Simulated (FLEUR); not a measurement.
# Collinear magnetic orders of CeCoSi with FLEUR

Aim: find out whether CeCoSi carries moments, and which collinear order costs least.

Calculated with FLEUR MaX-R8.1; PBE with U = 6 eV on Ce f; all-electron FLAPW, Dirac cores, scalar-relativistic bands.

Most raw output is cut from this account.

### 1. The structure

The structure is tetragonal, space group P4/nmm (No. 129). The conventional cell has a = 4.024 Å, b = 4.024 Å, c = 6.843 Å, α = 90.00°, β = 90.00°, γ = 90.00°. Nearest to Ce lie 4 Co at 2.96 Å and 6 Si at 3.02 to 3.52 Å. Nearest to Co lie 4 Si at 2.32 Å and 4 Co at 2.85 Å and 4 Ce at 2.96 Å. Nearest to Si lie 4 Co at 2.32 Å and 6 Ce at 3.02 to 3.52 Å. Farther neighbours are not listed.

As a file:

```xyz
6
Lattice="4.0243 0.0000 0.0000 0.0000 4.0243 0.0000 0.0000 0.0000 6.8434" Properties=species:S:1:pos:R:3 pbc="T T T"
Ce    0.0000    2.0122    2.1678
Ce    2.0122    0.0000    4.6757
Co    0.0000    0.0000    0.0000
Co    2.0122    2.0122    0.0000
Si    0.0000    2.0122    5.6844
Si    2.0122    0.0000    1.1590
```

The cell comes from a database of computed structures and need not be the stable phase.

### 2. Run 1 (ferro ++++)

The parallel start is the test of whether parallel moments hold. A Hubbard U acts on the open shell, since semilocal functionals spread its electrons too much.

The file n_mmp_mat seeds the f occupations with whole cubic orbitals by Hund's first rule, so that the U acts from the first pass. inpgen writes inp.xml from crystal.txt; cutoffs, mixing, functional, smearing and local orbitals are then set in the file. The k list default-1 (kpts.xml, not shown) is a Γ-centred 10×10×6 mesh; where the ranks do not divide the number of points, some are split in two of half the weight.

The input, inp.xml:

```
<?xml version="1.0" encoding="UTF-8" standalone="no"?>
<fleurInput fleurInputVersion="0.39">
   <comment>
      CeCoSi
   </comment>
   <calculationSetup>
      <cutoffs Kmax="4.4" Gmax="13.2" GmaxXC="13.2" numbands="0"/>
      <scfLoop itmax="120" minDistance="0.0001" maxIterBroyd="15" imix="Anderson" alpha="0.05" precondParam="0.0" spinf="2.0" sdNocoIR="T"/>
      <coreElectrons ctail="T" frcor="F" kcrel="0" coretail_lmax="0"/>
      <xcFunctional name="pbe" relativisticCorrections="F"/>
      <magnetism jspins="2"/>
      <soc l_soc="F" theta="0.0" phi="0.0" spav="F"/>
      <expertModes spex="0" secvar="F"/>
      <geometryOptimization l_f="F" forcealpha="1.0" forcemix="BFGS" epsdisp="0.00001" epsforce="0.00001"/>
      <ldaU l_linMix="F" mixParam="0.05" spinf="1.0"/>
   </calculationSetup>
   <cell>
      <bzIntegration valenceElectrons="66.0" mode="hist" fermiSmearingEnergy="0.00367493">
         <kPointListSelection listName="default-1"/>
         <xi:include xmlns:xi="http://www.w3.org/2001/XInclude" href="kpts.xml"> </xi:include>
      </bzIntegration>
      <xi:include xmlns:xi="http://www.w3.org/2001/XInclude" href="sym.xml"> </xi:include>
      <bulkLattice scale="1.0">
         <bravaisMatrix>
            <row-1>    7.6048860703542154     0.0000000000000000     0.0000000000000000</row-1>
            <row-2>    0.0000000000000000     7.6048860703542154     0.0000000000000000</row-2>
            <row-3>    0.0000000000000000     0.0000000000000000    12.9322113441523481</row-3>
         </bravaisMatrix>
      </bulkLattice>
   </cell>
   <atomSpecies>
      <species name="Cerium (Ce1.000" element="Ce" atomicNumber="58">
         <mtSphere radius="2.8" gridPoints="925" logIncrement="0.014"/>
         <atomicCutoffs lmax="10" lnonsphr="8"/>
         <electronConfig flipSpins="F">
            <coreConfig>(1s1/2) (2s1/2) (2p1/2) (2p3/2) (3s1/2) (3p1/2) (3p3/2) (4s1/2) (3d3/2) (3d5/2) (4p1/2) (4p3/2) (4d3/2) (4d5/2)</coreConfig>
            <valenceConfig>(5s1/2) (5p1/2) (5p3/2) (6s1/2) (5d3/2) (5d5/2) (4f5/2) (4f7/2)</valenceConfig>
            <stateOccupation state="(5d3/2)" spinUp="0.2" spinDown="0.2"/>
            <stateOccupation state="(5d5/2)" spinUp="0.3" spinDown="0.3"/>
            <stateOccupation state="(4f5/2)" spinUp="0.4285714285714" spinDown="0.0"/>
            <stateOccupation state="(4f7/2)" spinUp="0.5714285714286" spinDown="0.0"/>
         </electronConfig>
         <energyParameters s="6" p="6" d="5" f="4"/>
         <ldaU l="3" U="6.0" J="0.0" l_amf="F"/>
         <lo type="SCLO" l="0" n="5" eDeriv="0"/>
         <lo type="SCLO" l="1" n="5" eDeriv="0"/>
      </species>
      <species name="Cobalt (Co2.001" element="Co" atomicNumber="27">
         <mtSphere radius="2.59" gridPoints="857" logIncrement="0.014"/>
         <atomicCutoffs lmax="10" lnonsphr="8"/>
         <electronConfig flipSpins="F">
            <coreConfig>(1s1/2) (2s1/2) (2p1/2) (2p3/2)</coreConfig>
            <valenceConfig>(3s1/2) (3p1/2) (3p3/2) (4s1/2) (3d3/2) (3d5/2)</valenceConfig>
            <stateOccupation state="(3d3/2)" spinUp="1.5005" spinDown="1.2995"/>
            <stateOccupation state="(3d5/2)" spinUp="3.0" spinDown="1.2"/>
         </electronConfig>
         <energyParameters s="4" p="4" d="3" f="4"/>
         <lo type="SCLO" l="0" n="3" eDeriv="0"/>
         <lo type="SCLO" l="1" n="3" eDeriv="0"/>
      </species>
      <species name="Silicon (Si)" element="Si" atomicNumber="14">
         <mtSphere radius="1.69" gridPoints="559" logIncrement="0.02"/>
         <atomicCutoffs lmax="6" lnonsphr="4"/>
         <electronConfig flipSpins="F">
            <coreConfig>(1s1/2) (2s1/2) (2p1/2) (2p3/2)</coreConfig>
            <valenceConfig>(3s1/2) (3p1/2) (3p3/2)</valenceConfig>
            <stateOccupation state="(3p1/2)" spinUp="0.333333" spinDown="0.333333"/>
            <stateOccupation state="(3p3/2)" spinUp="0.666667" spinDown="0.666667"/>
         </electronConfig>
         <energyParameters s="3" p="3" d="3" f="4"/>
      </species>
   </atomSpecies>
   <atomGroups>
      <atomGroup species="Cerium (Ce1.000">
         <relPos label="                   1">-1.000/4.000 1.000/4.000 .3167680400</relPos>
         <relPos label="                   2">1.000/4.000 -1.000/4.000 -.3167680400</relPos>
         <force calculate="T" relaxXYZ="TTT"/>
      </atomGroup>
      <atomGroup species="Cobalt (Co2.001">
         <relPos label="                   3">-1.000/4.000 -1.000/4.000 .0000000000</relPos>
         <relPos label="                   4">1.000/4.000 1.000/4.000 .0000000000</relPos>
         <force calculate="T" relaxXYZ="TTT"/>
      </atomGroup>
      <atomGroup species="Silicon (Si)">
         <relPos label="                   5">-1.000/4.000 1.000/4.000 -.1693653100</relPos>
         <relPos label="                   6">1.000/4.000 -1.000/4.000 .1693653100</relPos>
         <force calculate="T" relaxXYZ="TTT"/>
      </atomGroup>
   </atomGroups>
   <output dos="F" band="F" slice="F">
      <bandDOS minEnergy="-.5*Htr" maxEnergy="0.5*Htr" sigma="0.015" storeEVData="T"/>
      <plotting iplot="0" polar="F">
         <plot TwoD="T" vec1="  1.0  0.0  0.0" vec2="  0.0  1.0  0.0" vec3="  0.0  0.0  1.0" zero="  0.0  0.0  0.0" file="plot"/>
      </plotting>
      <moessbauerParams electricFieldGradient="F" isomerShift="F" coreHyperfine="F" valenceHyperfine="F"/>
   </output>
</fleurInput>
```

The input, crystal.txt:

```
CeCoSi
&input film=F cartesian=F /
4.02433240000  0.00000000000  0.00000000000
0.00000000000  4.02433240000  0.00000000000
0.00000000000  0.00000000000  6.84343153000
1.8897261246
1.0 1.0 1.0

6
58 0.00000000000  0.50000000000  0.31676804000 : 1.000
58 0.50000000000  0.00000000000  0.68323196000 : 1.000
27 0.00000000000  0.00000000000  0.00000000000 : 2.001
27 0.50000000000  0.50000000000  0.00000000000 : 2.001
14 0.00000000000  0.50000000000  0.83063469000
14 0.50000000000  0.00000000000  0.16936531000

&kpt div1=10 div2=10 div3=6 gamma=T /
```

The run is started by

```
$ OMP_NUM_THREADS=1 inpgen -f crystal.txt > inpgen.log  # inp.xml is then edited as shown
$ OMP_NUM_THREADS=1 mpirun -n 4 fleur_MPI > fleur.log
```

It took 11 min on 4 MPI ranks of Arm Neoverse V2, shared host; peak memory 0.57 GiB; 46 min of CPU time.

Spin moment in the muffin-tin sphere by atom:

| atom | spin moment in the muffin-tin sphere (μB) |
| --- | --- |
| Ce1 | 1.00 |
| Ce2 | 1.00 |
| Co3 | 0.36 |
| Co4 | 0.36 |
| Si5 | -0.01 |
| Si6 | -0.01 |

Read from the output:

```yaml
free_energy: -574101.9179 eV
program_s_band_gap_on_this_mesh_in_a_metal_only_a_level_spacing: 0.003772 eV
magnetization: 2.744 μB
final_state: ferromagnetic
```

After 33 cycles the largest moment stands at 1.00 μB.

### 3. Order 2, typed as antiferro +-+-

Another pattern of signs weighs the neighbour shells otherwise.

The seed on Co dies away in this run, so the pattern is judged on the other seeded atoms.

Changes to inp.xml since step 2:

```diff
@@ -47,2 +47,18 @@
       </species>
+      <species name="Cerium (Ce-1.000" element="Ce" atomicNumber="58">
+         <mtSphere radius="2.8" gridPoints="925" logIncrement="0.014"/>
+         <atomicCutoffs lmax="10" lnonsphr="8"/>
+         <electronConfig flipSpins="F">
+            <coreConfig>(1s1/2) (2s1/2) (2p1/2) (2p3/2) (3s1/2) (3p1/2) (3p3/2) (4s1/2) (3d3/2) (3d5/2) (4p1/2) (4p3/2) (4d3/2) (4d5/2)</coreConfig>
+            <valenceConfig>(5s1/2) (5p1/2) (5p3/2) (6s1/2) (5d3/2) (5d5/2) (4f5/2) (4f7/2)</valenceConfig>
+            <stateOccupation state="(5d3/2)" spinUp="0.2" spinDown="0.2"/>
+            <stateOccupation state="(5d5/2)" spinUp="0.3" spinDown="0.3"/>
+            <stateOccupation state="(4f5/2)" spinUp="0.0" spinDown="0.4285714285714"/>
+            <stateOccupation state="(4f7/2)" spinUp="0.0" spinDown="0.5714285714286"/>
+         </electronConfig>
+         <energyParameters s="6" p="6" d="5" f="4"/>
+         <ldaU l="3" U="6.0" J="0.0" l_amf="F"/>
+         <lo type="SCLO" l="0" n="5" eDeriv="0"/>
+         <lo type="SCLO" l="1" n="5" eDeriv="0"/>
+      </species>
       <species name="Cobalt (Co2.001" element="Co" atomicNumber="27">
@@ -55,2 +71,15 @@
             <stateOccupation state="(3d5/2)" spinUp="3.0" spinDown="1.2"/>
+         </electronConfig>
+         <energyParameters s="4" p="4" d="3" f="4"/>
+         <lo type="SCLO" l="0" n="3" eDeriv="0"/>
+         <lo type="SCLO" l="1" n="3" eDeriv="0"/>
+      </species>
+      <species name="Cobalt (Co-2.001" element="Co" atomicNumber="27">
+         <mtSphere radius="2.59" gridPoints="857" logIncrement="0.014"/>
+         <atomicCutoffs lmax="10" lnonsphr="8"/>
+         <electronConfig flipSpins="F">
+            <coreConfig>(1s1/2) (2s1/2) (2p1/2) (2p3/2)</coreConfig>
+            <valenceConfig>(3s1/2) (3p1/2) (3p3/2) (4s1/2) (3d3/2) (3d5/2)</valenceConfig>
+            <stateOccupation state="(3d3/2)" spinUp="1.2995" spinDown="1.5005"/>
+            <stateOccupation state="(3d5/2)" spinUp="1.2" spinDown="3.0"/>
          </electronConfig>
@@ -74,4 +103,7 @@
       <atomGroup species="Cerium (Ce1.000">
-         <relPos label="                   1">-1.000/4.000 1.000/4.000 .3167680400</relPos>
-         <relPos label="                   2">1.000/4.000 -1.000/4.000 -.3167680400</relPos>
+         <relPos label="                   1">.0000000000 1.000/2.000 .3167680400</relPos>
+         <force calculate="T" relaxXYZ="TTT"/>
+      </atomGroup>
+      <atomGroup species="Cerium (Ce-1.000">
+         <relPos label="                   2">1.000/2.000 .0000000000 -.3167680400</relPos>
          <force calculate="T" relaxXYZ="TTT"/>
@@ -79,4 +111,7 @@
       <atomGroup species="Cobalt (Co2.001">
-         <relPos label="                   3">-1.000/4.000 -1.000/4.000 .0000000000</relPos>
-         <relPos label="                   4">1.000/4.000 1.000/4.000 .0000000000</relPos>
+         <relPos label="                   3">.0000000000 .0000000000 .0000000000</relPos>
+         <force calculate="T" relaxXYZ="TTT"/>
+      </atomGroup>
+      <atomGroup species="Cobalt (Co-2.001">
+         <relPos label="                   4">1.000/2.000 1.000/2.000 .0000000000</relPos>
          <force calculate="T" relaxXYZ="TTT"/>
@@ -84,4 +119,7 @@
       <atomGroup species="Silicon (Si)">
-         <relPos label="                   5">-1.000/4.000 1.000/4.000 -.1693653100</relPos>
-         <relPos label="                   6">1.000/4.000 -1.000/4.000 .1693653100</relPos>
+         <relPos label="                   5">.0000000000 1.000/2.000 -.1693653100</relPos>
+         <force calculate="T" relaxXYZ="TTT"/>
+      </atomGroup>
+      <atomGroup species="Silicon (Si)">
+         <relPos label="                   6">1.000/2.000 .0000000000 .1693653100</relPos>
          <force calculate="T" relaxXYZ="TTT"/>
```

Changes to crystal.txt since step 2:

```diff
@@ -10,5 +10,5 @@
 58 0.00000000000  0.50000000000  0.31676804000 : 1.000
-58 0.50000000000  0.00000000000  0.68323196000 : 1.000
+58 0.50000000000  0.00000000000  0.68323196000 : -1.000
 27 0.00000000000  0.00000000000  0.00000000000 : 2.001
-27 0.50000000000  0.50000000000  0.00000000000 : 2.001
+27 0.50000000000  0.50000000000  0.00000000000 : -2.001
 14 0.00000000000  0.50000000000  0.83063469000
```

The job ended after 57 min (4 MPI ranks; peak memory 1 GiB).

Spin moment in the muffin-tin sphere by atom:

| atom | spin moment in the muffin-tin sphere (μB) |
| --- | --- |
| Ce1 | 1.00 |
| Ce2 | -1.00 |
| Co3 | 0.00 |
| Co4 | 0.00 |
| Si5 | 0.00 |
| Si6 | 0.00 |

This step gave:

```yaml
free_energy: -574101.8947 eV
program_s_band_gap_on_this_mesh_in_a_metal_only_a_level_spacing: 7.00e-10 eV
magnetization: 0 μB
final_state: antiferromagnetic
```

It lies 5.80 meV a seeded atom over the first start, and its largest moment is 1.00 μB against 1.00 μB.

### 4. The states side by side

Free energies are divided by the number of seeded atoms.

Orders:

| start | final state | typed order kept | energy over the lowest (meV a seeded atom) | largest sphere moment (μB) | net moment (μB a primitive cell) | mesh matched | CPU time (s) |
| --- | --- | --- | --- | --- | --- | --- | --- |
| ferro ++++ | ferromagnetic | yes | 0 | 1.004 | 2.744 | yes | 2741 |
| antiferro +-+- | antiferromagnetic | yes | 5.797 | 1.005 | 0 | yes | 13749 |

### 5. Spin–orbit coupling, moments along [001]

Spin–orbit coupling ties the spins to the lattice and lets orbital moments form.

A new self-consistent run of the start ferro ++++, with the moments along z. Here n_mmp_mat seeds f states of whole m by Hund's three rules.

Changes to inp.xml since step 2:

```diff
@@ -6,3 +6,3 @@
    <calculationSetup>
-      <cutoffs Kmax="4.4" Gmax="13.2" GmaxXC="13.2" numbands="0"/>
+      <cutoffs Kmax="4.4" Gmax="13.2" GmaxXC="13.2" numbands="186"/>
       <scfLoop itmax="120" minDistance="0.0001" maxIterBroyd="15" imix="Anderson" alpha="0.05" precondParam="0.0" spinf="2.0" sdNocoIR="T"/>
@@ -11,3 +11,3 @@
       <magnetism jspins="2"/>
-      <soc l_soc="F" theta="0.0" phi="0.0" spav="F"/>
+      <soc l_soc="T" theta="0.0" phi="0.0" spav="F"/>
       <expertModes spex="0" secvar="F"/>
```

Changes to crystal.txt since step 2:

```diff
@@ -16,2 +16,3 @@
 
+&soc 0.0000000 0.0000000 /
 &kpt div1=10 div2=10 div3=6 gamma=T /
```

Run time: 37 min. Hardware: 4 MPI ranks; peak memory 1.9 GiB.

The run was cut off at its time limit.

After 22 cycles the density distance stands at 0.82 me/bohr³, above the threshold of 0.0001.

### 6. Results

```yaml
lowest_state_found: ferromagnetic (typed ferro ++++)
largest_site_spin_moment: 1.00 μB
next_finished_state: antiferromagnetic, 5.80 meV a seeded atom higher
```

**Reading.** The lowest state found is ferromagnetic, reached from the start ferro ++++, with moments up to 1.00 μB. The next finished state costs 5.8 meV a seeded atom. The self-consistent run with spin–orbit coupling gave no result. Only 2 starts were tried; other patterns of signs, canted and longer-period orders were not. With 4 seeded atoms in the first cell, sign patterns within that cell may remain untried. Open f shells have many stationary orbital fillings, so the state need not be the lowest, and spin-only moments miss the orbital part.

[Logs and program files are shortened in this print: banners, set-up blocks, solver, clock and traceback lines can be left out without a mark of their own.]

[Logs are printed without paths, hosts, clocks, repeated set-up lines and the standing remarks that a program may print on its own settings, such as how far it seeks lower states.]

[Hosts, paths, dates, database ids (printed as entryN), source tags and the programs' standing remarks are cut or masked in the printed files.]

[Where a cell is said to come from a database of computed structures, the database is the Materials Project.]
